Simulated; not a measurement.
# Bands by layer and vacuum level of bilayer SnO, part 2 of 4

Wanted: the bands by layer, the work function or ionisation potential, and valence spectra of bilayer SnO.

DFT, PBEsol, plane-wave PAW, default files, scalar-relativistic (the session's first sound run).

So far, gap on the k-mesh (eV): step 2 (relaxing the atoms) 1.96.

## Step 3: Bands by layer (continued)

A(k,E), total over k along the path and E. Zero: valence-band maximum.

Ten even steps from '_' (0.08 eV⁻¹) to '@' (7.23 eV⁻¹), each cell a mean:
```
....::::--==----==++==------::::----::..________..----......
--::....::::----====----::..____..::::------::::------------
....::--::::::::::::----..________..--::......::--::________
______..::::::::==----::::____________::------==--..________
__..::----------::::....::::..____..::::----------==--::..__
------::..........__......::------::::........--::----------
----::......__________......----------------::..______::----
__________________________..________..______________________
____________________________________________________________
____________________________________________________________
________..........................::::------::..____________
__..::::::............::--==============----====--::......__
++++==--::::......::::::..::::::::......____..::--==++++++++
::::..::::--------------::........______________..::::::::::
::::::::------------------==++++++==--::....::==++**++++--::
@@%%##++--::::::::::::----::::::::::==++++++++--......--++@@
==++++******++++==--::......______......::::....____..==**==
____..::--++**####++==----==========++++++++++==--==++--..__
________..::....::------------------::........------..______
______..::........::::..____________________________________
____::::____________..::..__________________________________
::::..__________________::::______________________::::::::::
```
Columns: k along the path (Å⁻¹) from 0 to 3.36 (not evenly spaced); rows upwards: E (eV) from -6.79 to 5.75.

A(k,E), top over k along the path and E. Zero: valence-band maximum.

Ten even steps from '0' (0.03 eV⁻¹) to '9' (3.10 eV⁻¹), each cell a mean:
```
111112222332321122100000033111
321111223332110012111111232333
112222221233100001221111210000
000122223322100000023345310000
011233332211210001123333332100
223211110000122222111111123322
321100000000012322111110000123
000000000000000000000000000000
000000000000000000000000000000
000000000000000000000000000000
000011111111111112222221000000
011211111112233333332333321100
444322111222111111100011234444
211223333322211110000000112222
222233333333345554321124555532
997532222223322222455553111359
455666554321110000112211001454
001235677543334444455554345310
000011112333333332211112331000
000121111221000000000000000000
002100000012100000000000000000
221000000000220000000000022222
```
Columns: k along the path (Å⁻¹) from 0 to 3.36 (not evenly spaced); rows upwards: E (eV) from -6.79 to 5.75.

A(k,E), middle over k along the path and E. Zero: valence-band maximum.

Ten even steps from '_' (0.02 eV⁻¹) to '@' (1.53 eV⁻¹), each cell a mean:
```
....::::--++====**%%**==========**++==::..........--==......
__......::::====------==--::____--++==##%%%%##**++++==....__
____..::::::::::..::--++--________::==::::::::--====..______
____......::::::======----..________..........::--....______
..::--::::::--::--++--..::==::....::::::....::::++**++--....
**==::..::::------..--::..::****++==--::::::==%%##++==++****
----------::....______----::----==++**%%@@@@%%--..__..::----
________________________......__....::::::::..______________
____________________________________________________________
____________............____________________________________
______..::::::::::::::--==--......::::--====--..____________
__..::==::............::::==********##********++==::......__
++**++::..................--++++++--::......::==**********++
--::................::::--::........__________....::::::----
................::::::::::::--------::........--======--::..
**++==--::............::::::......::--==++++==--......--==**
--====----==----::::......__________....::::..______..::==--
____::----==++++++==----------------==++++++++==----==--..__
________..::....::------::::::::::::::........::--::..______
______::------------::..____________________________________
____::::..__________..::..__________________________________
::--..__________________::::______________________::::::::::
```
Columns: k along the path (Å⁻¹) from 0 to 3.36 (not evenly spaced); rows upwards: E (eV) from -6.79 to 5.75.

Peaks of A(k,E) at the labelled points: for each region the eleven nearest the zero at most, each over 6 % of that point's highest, and the highest may be left out; weight and spread sum the levels within three half widths or 0.3 eV, so near peaks share levels. Peaks of the spectral function, the first 40 of 89 rows:

| point | weight on | E (eV) | A (1/eV) | weight near the peak | rms spread of levels (eV) |
| --- | --- | --- | --- | --- | --- |
| X | total | -3.29 | 10.21 | 8 | 0.151 |
| X | total | -1.53 | 4.948 | 4 | 0.117 |
| X | total | 2.11 | 3.664 | 4 | 0.261 |
| X | total | 2.63 | 3.669 | 4 | 0.261 |
| X | total | 4.87 | 3.371 | 2 | 0 |
| X | top | -3.29 | 4.263 | 3.394 | 0.153 |
| X | top | -1.43 | 1.916 | 1.506 | 0.117 |
| X | top | 2.11 | 1.488 | 1.419 | 0.256 |
| X | top | 2.61 | 1.121 | 1.419 | 0.256 |
| X | top | 4.87 | 1.543 | 0.93 | 0 |
| X | middle | -3.33 | 1.729 | 1.208 | 0.131 |
| X | middle | -1.59 | 1.333 | 0.986 | 0.108 |
| X | middle | 2.13 | 0.689 | 1.159 | 0.232 |
| X | middle | 2.63 | 1.423 | 1.159 | 0.232 |
| X | middle | 4.87 | 0.215 | 0.104 | 0 |
| Γ | total | -5.39 | 1.877 | 1 | 0 |
| Γ | total | -3.97 | 6.791 | 7 | 0.249 |
| Γ | total | -2.67 | 3.686 | 2 | 0.009 |
| Γ | total | -1.87 | 2.812 | 2 | 0.113 |
| Γ | total | -0.97 | 1.954 | 1 | 0 |
| Γ | total | -0.05 | 1.79 | 1 | 0 |
| Γ | total | 2.47 | 1.906 | 1 | 0 |
| Γ | total | 3.29 | 3.663 | 3 | 0.221 |
| Γ | total | 3.73 | 2.404 | 3 | 0.221 |
| Γ | total | 4.61 | 3.468 | 3 | 0.267 |
| Γ | total | 5.25 | 3.4 | 3 | 0.281 |
| Γ | top | -5.39 | 0.576 | 0.287 | 0 |
| Γ | top | -3.95 | 2.951 | 2.955 | 0.244 |
| Γ | top | -2.67 | 1.673 | 0.918 | 0.009 |
| Γ | top | -1.87 | 1.246 | 0.893 | 0.113 |
| Γ | top | -0.97 | 0.764 | 0.387 | 0 |
| Γ | top | -0.05 | 0.591 | 0.322 | 0 |
| Γ | top | 2.47 | 0.514 | 0.247 | 0 |
| Γ | top | 3.29 | 1.475 | 1.226 | 0.22 |
| Γ | top | 3.73 | 0.939 | 1.226 | 0.22 |
| Γ | top | 4.59 | 1.084 | 0.859 | 0.253 |
| Γ | top | 5.21 | 0.749 | 0.666 | 0.286 |
| Γ | middle | -4.19 | 1.067 | 0.893 | 0.157 |
| Γ | middle | -3.57 | 0.514 | 0.671 | 0.247 |
| Γ | middle | -2.67 | 0.337 | 0.164 | 0.009 |

The DOS has structure finer than the step of the table below, so its rows give means over 1 eV, whole bins alone (the curve runs from -23.0 to 5.44 eV). Peaks (eV: height): total -20.6: 107; O 2p -7.4: 3.68, -4.3: 7.21, -2.7: 9.89, -1.7: 3.00; Sn 5s -7.4: 2.97, -2.9: 0.567, -1.0: 1.86, 2.8: 0.393; Sn 5p 2.0: 2.37, 2.8: 3.93, 3.4: 3.92, 5.1: 3.65; O 2s -21.1: 3.03, -18.2: 2.40, -17.3: 6.23.

DOS against E, zero at the valence-band maximum; means over each step; values in states/eV/cell:

| E (eV) | total | O 2p | Sn 5s | Sn 5p | O 2s | Sn 4d |
| --- | --- | --- | --- | --- | --- | --- |
| -22 | 0 | 0 | 0 | 0 | 9.7e-6 | 0 |
| -21 | 26.3 | 0.109 | 0.0347 | 0.117 | 0.915 | 25.1 |
| -20 | 13.7 | 0.0360 | 0.00157 | 0.00585 | 0.00928 | 13.6 |
| -19 | 0.568 | 0.00225 | 0.0768 | 0.0753 | 0.379 | 0.0331 |
| -18 | 2.87 | 0.0176 | 0.213 | 0.378 | 1.91 | 0.347 |
| -17 | 4.56 | 0.0127 | 0.103 | 0.444 | 3.30 | 0.680 |
| -16 | 0 | 0 | 0 | 8.3e-6 | 7.9e-5 | 0 |
| -15 | 0 | 0 | 0 | 0 | 0 | 0 |
| -14 | 0 | 0 | 0 | 0 | 0 | 0 |
| -13 | 0 | 0 | 0 | 0 | 0 | 0 |
| -12 | 0 | 0 | 0 | 0 | 0 | 0 |
| -11 | 0 | 0 | 0 | 0 | 0 | 0 |
| -10 | 0 | 0 | 0 | 0 | 0 | 0 |
| -9 | 0 | 0 | 4.1e-6 | 0 | 0 | 0 |
| -8 | 2.00 | 0.897 | 0.965 | 0.101 | 0.0271 | 0.00564 |
| -7 | 3.94 | 1.94 | 1.59 | 0.266 | 0.113 | 0.0163 |
| -6 | 1.51 | 0.634 | 0.630 | 0.111 | 0.118 | 0.00991 |
| -5 | 2.88 | 1.86 | 0.259 | 0.665 | 0.0561 | 0.0203 |
| -4 | 5.74 | 4.22 | 0.241 | 1.12 | 0.0676 | 0.0444 |
| -3 | 7.01 | 5.68 | 0.343 | 0.802 | 0.0819 | 0.0289 |
| -2 | 2.96 | 2.17 | 0.315 | 0.405 | 0.0205 | 0.00926 |
| -1 | 4.69 | 1.94 | 1.33 | 1.34 | 0.0384 | 0.00646 |
| 0 | 1.27 | 0.469 | 0.452 | 0.327 | 0.00617 | 9.9e-4 |
| 1 | 1.1e-4 | 0 | 0 | 7.8e-5 | 1.2e-5 | 0 |
| 2 | 1.79 | 0.248 | 0.0568 | 1.25 | 0.145 | 0.00307 |
| 3 | 4.26 | 0.571 | 0.245 | 2.92 | 0.270 | 0.00659 |
| 4 | 3.63 | 0.436 | 0.196 | 2.48 | 0.184 | 0.00434 |

Sums over each group's atoms; a table of it gives point samples, which can step over narrow peaks. DOS of the group against E, zero at the valence-band maximum; 7 of 12 lines; values in states/eV:

| E (eV) | other layers: O 2p | layer 2: O 2p | layer 3: O 2p | other layers: Sn 5s | other layers: Sn 5p | layer 1: Sn 5s | layer 1: Sn 5p |
| --- | --- | --- | --- | --- | --- | --- | --- |
| -22 | 0 | 0 | 0 | 0 | 0 | 0 | 0 |
| -21 | 0.0237 | 0.0106 | 0.0132 | 0.0495 | 0.177 | 0.0158 | 0.0580 |
| -20 | 5.8e-5 | 2.9e-5 | 3.0e-5 | 5.2e-6 | 2.4e-5 | 3.0e-6 | 8.6e-6 |
| -19 | 1.4e-4 | 7.3e-5 | 7.1e-5 | 0.0151 | 0.0119 | 0.00503 | 0.00373 |
| -18 | 0.00824 | 0.00431 | 0.00394 | 0.151 | 0.258 | 0.0495 | 0.0825 |
| -17 | 0.00711 | 0.00340 | 0.00371 | 0.0794 | 0.442 | 0.0258 | 0.151 |
| -16 | 0 | 0 | 0 | 0 | 0 | 0 | 0 |
| -15 | 0 | 0 | 0 | 0 | 0 | 0 | 0 |
| -14 | 0 | 0 | 0 | 0 | 0 | 0 | 0 |
| -13 | 0 | 0 | 0 | 0 | 0 | 0 | 0 |
| -12 | 0 | 0 | 0 | 0 | 0 | 0 | 0 |
| -11 | 0 | 0 | 0 | 0 | 0 | 0 | 0 |
| -10 | 0 | 0 | 0 | 0 | 0 | 0 | 0 |
| -9 | 0 | 0 | 0 | 0 | 0 | 0 | 0 |
| -8 | 0.291 | 0.130 | 0.161 | 0.598 | 0.0733 | 0.143 | 0.00676 |
| -7 | 0.838 | 0.420 | 0.418 | 1.00 | 0.204 | 0.360 | 0.0593 |
| -6 | 0.286 | 0.149 | 0.137 | 0.396 | 0.0707 | 0.145 | 0.0167 |
| -5 | 0.669 | 0.339 | 0.330 | 0.0704 | 0.406 | 0.0247 | 0.116 |
| -4 | 2.17 | 1.05 | 1.12 | 0.177 | 0.846 | 0.0694 | 0.266 |
| -3 | 2.77 | 1.37 | 1.40 | 0.315 | 0.676 | 0.0932 | 0.202 |
| -2 | 0.682 | 0.394 | 0.288 | 0.134 | 0.172 | 0.0270 | 0.0243 |
| -1 | 1.20 | 0.574 | 0.621 | 1.14 | 1.30 | 0.496 | 0.517 |
| 0 | 0.162 | 0.0969 | 0.0649 | 0.264 | 0.155 | 0.0179 | 0.0473 |
| 1 | 0 | 0 | 0 | 0 | 0 | 0 | 0 |
| 2 | 0.161 | 0.0482 | 0.113 | 0.0598 | 1.46 | 0.00800 | 0.317 |
| 3 | 0.262 | 0.151 | 0.110 | 0.185 | 1.78 | 0.0236 | 0.716 |
| 4 | 0.213 | 0.107 | 0.107 | 0.141 | 1.66 | 0.0339 | 0.833 |
| 5 | 0.347 | 0.158 | 0.189 | 0.232 | 2.47 | 0.0944 | 0.997 |

Simulated valence spectra by photon energy, shown to 13 eV, since a deeper line would dwarf them at some energies; the 100 % can be that line's tail at the edge; this run's widths, added to any smearing of the DOS itself: Gaussian 0.35 eV, Lorentzian 0.1 eV plus 0.03 an eV of depth. Table of intensity by binding energy, zero at the valence-band maximum; values in % of the maximum within 13 eV:

| binding energy (eV) | 21.2 eV | 100 eV | 1486.7 eV | 5950 eV |
| --- | --- | --- | --- | --- |
| -1 | 0.685 | 0.807 | 3.41 | 1.71 |
| 0 | 7.52 | 7.52 | 24.3 | 23.8 |
| 1 | 35.8 | 34.5 | 98.1 | 96.5 |
| 2 | 28.0 | 28.1 | 29.3 | 20.9 |
| 3 | 76.5 | 76.4 | 62.0 | 37.2 |
| 4 | 61.1 | 60.0 | 62.4 | 36.9 |
| 5 | 26.6 | 26.3 | 38.1 | 25.4 |
| 6 | 10.9 | 13.4 | 40.5 | 35.3 |
| 7 | 24.5 | 27.9 | 75.0 | 73.3 |
| 8 | 11.7 | 13.6 | 44.5 | 44.0 |
| 9 | 1.22 | 1.82 | 11.0 | 5.46 |
| 10 | 0.521 | 1.15 | 10.6 | 3.64 |
| 11 | 0.312 | 1.06 | 12.2 | 3.61 |
| 12 | - | 1.17 | 15.0 | 4.15 |

Maxima picked by a test of local sharpness, so broad peaks and shoulders can be missing; peaks within 0.45 eV of a curve's cut are left out. Valence peaks, by row:

| photon energy (eV) | binding energy (eV) | height (% of the maximum within 13 eV) | main shell | its share (%) |
| --- | --- | --- | --- | --- |
| 21.2 | 7.388 | 32.39 | O 2p | 96.54 |
| 21.2 | 4.238 | 75.08 | O 2p | 93.36 |
| 21.2 | 2.738 | 100 | O 2p | 96.7 |
| 21.2 | 1.638 | 37.86 | O 2p | 93.06 |
| 21.2 | 0.9882 | 36.14 | O 2p | 84.58 |
| 100 | 20.54 | 282.5 | Sn 4d | 97.49 |
| 100 | 17.24 | 50.35 | O 2s | 78.04 |
| 100 | 7.388 | 36.2 | O 2p | 86.51 |
| 100 | 4.238 | 73.34 | O 2p | 95.8 |
| 100 | 2.738 | 100 | O 2p | 97.02 |
| 100 | 1.638 | 37.48 | O 2p | 94.26 |
| 100 | 0.9882 | 34.78 | O 2p | 88.06 |
| 1487 | 20.54 | 5556 | Sn 4d | 99.54 |
| 1487 | 17.29 | 384.3 | Sn 4d | 54.18 |
| 1487 | 7.388 | 96.61 | Sn 5s | 71.87 |
| 1487 | 4.288 | 77.75 | Sn 5p | 39.32 |
| 1487 | 2.738 | 73.85 | O 2p | 31.67 |
| 1487 | 0.9382 | 100 | Sn 5s | 52.85 |
| 5950 | 20.54 | 1339 | Sn 4d | 99.22 |
| 5950 | 17.29 | 121.3 | O 2s | 47.06 |
| 5950 | 7.388 | 100 | Sn 5s | 90.34 |
| 5950 | 4.288 | 46.19 | Sn 5p | 55.22 |
| 5950 | 2.788 | 43.02 | Sn 5s | 46.68 |
| 5950 | 0.9382 | 98.82 | Sn 5s | 69.44 |

The planar mean, electrostatic potential oscillates, so the rows of the table below give means over windows of 1.31 Å about each position, cut where the curve ends. Its maxima inside the range that stand out by 2 % of the span (Å: eV): 7.6: -2.9e-4, 9.0: -0.326, 10.3: 0.0332, 11.7: 2.88, 13.0: 0.0332, 14.3: -0.326, 15.7: -2.9e-4. Its minima: 7.1: -1.12, 8.3: -5.60, 9.6: -5.55, 10.8: -1.21, 12.5: -1.21, 13.7: -5.55, 15.0: -5.60, 16.2: -1.12.

From the valence-band maximum. Planar mean, electrostatic potential against z; means over each step:

z (Å), planar mean, electrostatic potential (eV) and a bar from the least value:
```
     0.66       5.00 ##############################
     1.97       5.00 ##############################
     3.28       5.00 ##############################
     4.58       4.98 ##############################
     5.90       4.40 ############################
     7.21       0.00 ###########
     8.52      -2.93 
     9.82      -2.85 
    11.13       0.77 ##############
    12.45       0.15 ############
    13.76      -2.94 
    15.06      -2.91 
    16.38       0.83 ##############
    17.69       4.71 #############################
    19.00       4.99 ##############################
    20.31       5.00 ##############################
    21.62       5.00 ##############################
    22.93       5.00 ##############################
```

The intensity has structure finer than the step of the table below, so its rows give means over 1 eV, whole bins alone (the curve runs from -23.0 to 1.44 eV). Peaks (eV: height): O K -7.4: 32.0, -4.3: 72.2, -2.7: 99.0; O K, E along x -7.4: 25.5, -2.7: 133, -1.7: 72.1; O K, E along y -7.4: 40.6, -4.3: 86.5, -2.8: 74.4; O K, E along z -7.5: 30.7, -4.3: 89.9, -2.7: 91.3, -1.0: 49.5.

Shapes are the site's partial DOS without matrix elements, which overweights lines from ligand s bands. Intensity against emission energy less the core level's binding energy, zero at the valence-band maximum; means over each step; values in % of the unpolarised maximum:

| emission energy less the core level's binding energy (eV) | O K | O K, E along x | O K, E along y | O K, E along z |
| --- | --- | --- | --- | --- |
| -22 | 0.197 | 0.186 | 0.205 | 0.201 |
| -21 | 0.970 | 0.870 | 1.03 | 1.01 |
| -20 | 0.713 | 0.633 | 0.776 | 0.729 |
| -19 | 0.221 | 0.212 | 0.236 | 0.214 |
| -18 | 0.292 | 0.310 | 0.325 | 0.241 |
| -17 | 0.247 | 0.279 | 0.252 | 0.211 |
| -16 | 0.133 | 0.133 | 0.138 | 0.129 |
| -15 | 0.133 | 0.125 | 0.141 | 0.132 |
| -14 | 0.155 | 0.144 | 0.166 | 0.157 |
| -13 | 0.195 | 0.178 | 0.209 | 0.198 |
| -12 | 0.260 | 0.236 | 0.279 | 0.266 |
| -11 | 0.378 | 0.338 | 0.405 | 0.390 |
| -10 | 0.632 | 0.559 | 0.672 | 0.667 |
| -9 | 1.57 | 1.39 | 1.53 | 1.77 |
| -8 | 13.5 | 11.9 | 12.7 | 15.9 |
| -7 | 23.8 | 19.1 | 30.5 | 22.0 |
| -6 | 11.7 | 9.40 | 14.0 | 11.7 |
| -5 | 29.1 | 20.6 | 38.6 | 28.1 |
| -4 | 55.4 | 34.8 | 69.8 | 61.7 |
| -3 | 70.6 | 93.7 | 56.0 | 62.2 |
| -2 | 37.2 | 63.7 | 20.5 | 27.3 |
| -1 | 28.1 | 29.5 | 19.2 | 35.7 |
| 0 | 8.25 | 5.21 | 6.22 | 13.3 |

Table of broadened DOS, unweighted empty DOS by E, zero at the valence-band maximum; read off at these points:

| E (eV) | broadened DOS, unweighted empty DOS (states/eV/cell) |
| --- | --- |
| -0.96 | 0 |
| -0.66 | 0 |
| -0.36 | 0 |
| -0.16 | 0 |
| 0.04 | 0 |
| 0.14 | 0 |
| 0.44 | 0 |
| 0.74 | 0 |
| 0.94 | 1.5e-4 |
| 1.24 | 0.0128 |
| 1.54 | 0.269 |
| 1.84 | 1.44 |
| 2.04 | 2.26 |
| 2.34 | 2.78 |
| 2.64 | 3.85 |
| 2.94 | 4.14 |
| 3.14 | 4.03 |
| 3.44 | 4.71 |
| 3.54 | 4.76 |
| 3.74 | 4.37 |
| 4.04 | 3.43 |
| 4.24 | 3.12 |
| 4.54 | 3.99 |
| 4.84 | 5.12 |

Recipe: projected DOS times atomic cross section and asymmetry factor (unpolarised light, 60° from the beam), occupied states only, Fermi edge at 20 K, a Lorentzian width of 0.1 eV growing by 0.03 eV per eV of binding energy, and a resolution of 0.35 eV. Each atom is damped by exp[−depth/(λ cos θ)], θ = 30° from the normal, λ from the universal curve. Curves are cut 10 eV under the photon energy, above any shell that the free atom's threshold puts out of reach, or at the lower edge of the window: 11.2 eV at 21.2 eV, 23 eV at 100 eV, 23 eV at 1486.7 eV and 23 eV at 5950 eV. Matrix elements of the solid and inelastic losses aren't modelled, nor non-dipole terms, which matter above 3 keV.

Share of each shell in the spectrum's area (%), by photon energy:

| shell | 21.2 eV | 100 eV | 1486.7 eV | 5950 eV |
| --- | --- | --- | --- | --- |
| Sn 5s | 0.1 | 1.4 | 2.6 | 12.2 |
| Sn 5p | 6.1 | 0.4 | 1.5 | 4.3 |
| Sn 4d | 0.0 | 51.3 | 90.9 | 77.9 |
| O 2s | 0.0 | 11.7 | 4.3 | 5.4 |
| O 2p | 93.8 | 35.3 | 0.8 | 0.2 |

Cross sections used, in Mb an electron:

| shell | 21.2 eV | 100 eV | 1486.7 eV | 5950 eV |
| --- | --- | --- | --- | --- |
| Sn 5s | 0.0091 | 0.032 | 6.1e-4 | 4.4e-5 |
| Sn 5p | 0.64 | 0.012 | 3.7e-4 | 1.7e-5 |
| Sn 4d | - | 0.20 | 0.0037 | 5.0e-5 |
| O 2s | - | 0.26 | 9.4e-4 | 1.8e-5 |
| O 2p | 2.7 | 0.29 | 6.3e-5 | 3.1e-7 |

The run (SCF, states at listed k-points, fields at the nuclei and DOS, PBEsol, SnO, 8 atoms, k-mesh 6×8×1, cutoff 420 eV) took 33 s on 4 threads of Arm Neoverse V2, shared host.

[end of part 2 of 4]

[Logs are printed without paths, hosts, clocks, repeated set-up lines and the standing remarks that a program may print on its own settings, such as how far it seeks lower states.]

[Hosts, paths, dates, database ids (printed as entryN), source tags and the programs' standing remarks are cut or masked in the printed files.]

[Maps of the electrostatic potential energy from the program leave out the sawtooth potential of an applied field or a dipole correction, so their vacuum need not be flat; work functions include it.]
